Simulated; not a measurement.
In doubt: one-shot GW on d or f shells is unsure (in some of the runs), so the values of those runs are not to be relied on.

Consider Cu2SO4 (layers cut from the bulk crystal).

The cell holds 7 atoms: 4 O, 2 Cu and 1 S. Cell: a = 5.799 Å, b = 4.504 Å, c = 26.800 Å, α = 90.0°, β = 90.0°, γ = 112.8°. It derives from Cu2SO4. Vacuum lies along c.

```xyz
7
Lattice="5.7994 0.0114 0.0000 -1.7571 4.1469 0.0000 0.0000 0.0000 26.8000" Properties=species:S:1:pos:R:3
O     3.2278    2.2945   12.5017
O    -0.3487    1.3711   12.5017
Cu    1.4396    1.8328   12.6733
S     4.3393    1.8385   13.4000
Cu    0.5610    3.9062   14.1268
O    -1.0146    2.9427   14.2983
O     3.8938    0.7228   14.2983
```

The structure was relaxed with PBE-D3(BJ). The runs that relaxed it are not among those shown. PAW set soft_2, made with PBE.

Gaps computed with an electronic-structure code without a self-energy: PBE 2.10 eV and PBE+SOC 2.09 eV.

**Question.** What gap should G0W0 on PBE give (2×4×1 mesh, 442 empty bands, screening to 45 eV, default PAW files)?

About 4.96 eV: on its mesh the run moves the gap from 2.10 eV by +2.86 eV. Bands and cutoff are finite, so the gap is not at the basis limit. The miss can reach some tenths of an eV and take either sign; the mesh is an error of its own. Mesh or cutoff lie under what a gap needs, so these runs test behaviour and cost; their gaps are not to be quoted. The mesh in the plane is coarse for a sheet; gap and any exciton binding can still move on denser ones. A d shell, filled or nearly so, lies near the gap. One-shot GW converges very slowly in bands there, not always from below, and on a semilocal start the gap tends to come out low; starts rich in exact exchange can overshoot instead.

Run times and hardware (Cu2SO4, 7 atoms, cutoff 420 eV), all on 4 threads of Arm Neoverse V1, shared host:

| run | level | k-mesh | empty bands | screening cutoff | frequencies | wall time |
| --- | --- | --- | --- | --- | --- | --- |
| SCF and bands | PBE | 4×6×1 | – | – | – | 25 s |
| G0W0 | PBE | 2×4×1 | 442 | 45 eV | contour deformation | 2.9 min |
| SCF and bands | PBE, spin-orbit | 4×6×1 | – | – | – | 2.2 min |

[Paths, hosts, dates, memory and timing lines, banners, echoed tables and standing remarks are left out of the program output.]

[Logs are printed without paths, hosts, clocks, repeated set-up lines and the standing remarks that a program may print on its own settings, such as how far it seeks lower states.]

[Runs of the session that timed out or met a known fault of the program may be left out.]

[Cells called generated may have been cut or substituted from an entry of the Crystallography Open Database or the Materials Project.]

[Hosts, paths, dates, database ids (printed as entryN), source tags and the programs' standing remarks are cut or masked in the printed files.]
